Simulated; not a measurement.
The system is GdMg2Si2, space group I4/mmm.

```cif
data_structure
_symmetry_space_group_name_H-M 'P 1'
_symmetry_Int_Tables_number 1
_cell_length_a 6.4668
_cell_length_b 6.4668
_cell_length_c 6.4668
_cell_angle_alpha 142.495
_cell_angle_beta 142.495
_cell_angle_gamma 54.084
_cell_volume 99.58
loop_
_atom_site_label
_atom_site_type_symbol
_atom_site_fract_x
_atom_site_fract_y
_atom_site_fract_z
_atom_site_occupancy
Gd1 Gd 0.00000 0.00000 0.00000 1
Mg2 Mg 0.25000 0.75000 0.50000 1
Mg3 Mg 0.75000 0.25000 0.50000 1
Si4 Si 0.60126 0.60126 0.00000 1
Si5 Si 0.39874 0.39874 0.00000 1
```

Computed with an electronic-structure code: PBEsol with U = 6 eV on Gd f; plane-wave spin-polarised DFT, collinear, default PAW files, self-consistent single point. Settings: cutoff 420 eV, 12×12×12 k-mesh, Fermi-Dirac occupations, smearing width 0.1 eV, search for lower states off, initial order ferro +, supercell matrix ([1, 0, 0], [0, 1, 0], [0, 0, 1]), start orbitals atoms, starting moments 7 0 0 0 0 μB. The run is spin-polarised. Functional: PBEsol with U = 6 eV on Gd f. The program's own search for lower states was off in the run that this rests on. The 4f shell is half filled, so it carries no orbital moment to first order.

Question: What does the calculation give for the site moment?

By Hund's rule a half-filled 4f shell holds seven parallel spins, so Gd carries about 7 μB. The site moments add up to 7.08 μB, near the cell's 7.21 μB; the rest lies between the atoms. Symmetry leaves 3 kinds of site among the 5 atoms, and equivalent atoms carry values of equal size. Of the site moment by atom, the largest in size is 7.12 μB, on Gd1.

Site moment by atom:

| atom | site moment (μB) |
| --- | --- |
| Gd1 | 7.12 |
| Mg2 | -0.01 |
| Mg3 | -0.01 |
| Si4 | -0.01 |
| Si5 | -0.01 |

Run time: 58 s on 2 threads of Arm Neoverse V2, shared host (SCF, PBEsol+U, spin-polarised, GdMg2Si2, 5 atoms, k-mesh 12×12×12, cutoff 420 eV).

[Logs and program files are shortened in this print: banners, set-up blocks, solver, clock and traceback lines can be left out without a mark of their own.]

[Logs are printed without paths, hosts, clocks, repeated set-up lines and the standing remarks that a program may print on its own settings, such as how far it seeks lower states.]

[Hosts, paths, dates, database ids (printed as entryN), source tags and the programs' standing remarks are cut or masked in the printed files.]

[Where a cell is said to come from a database of computed structures, the database is the Materials Project.]
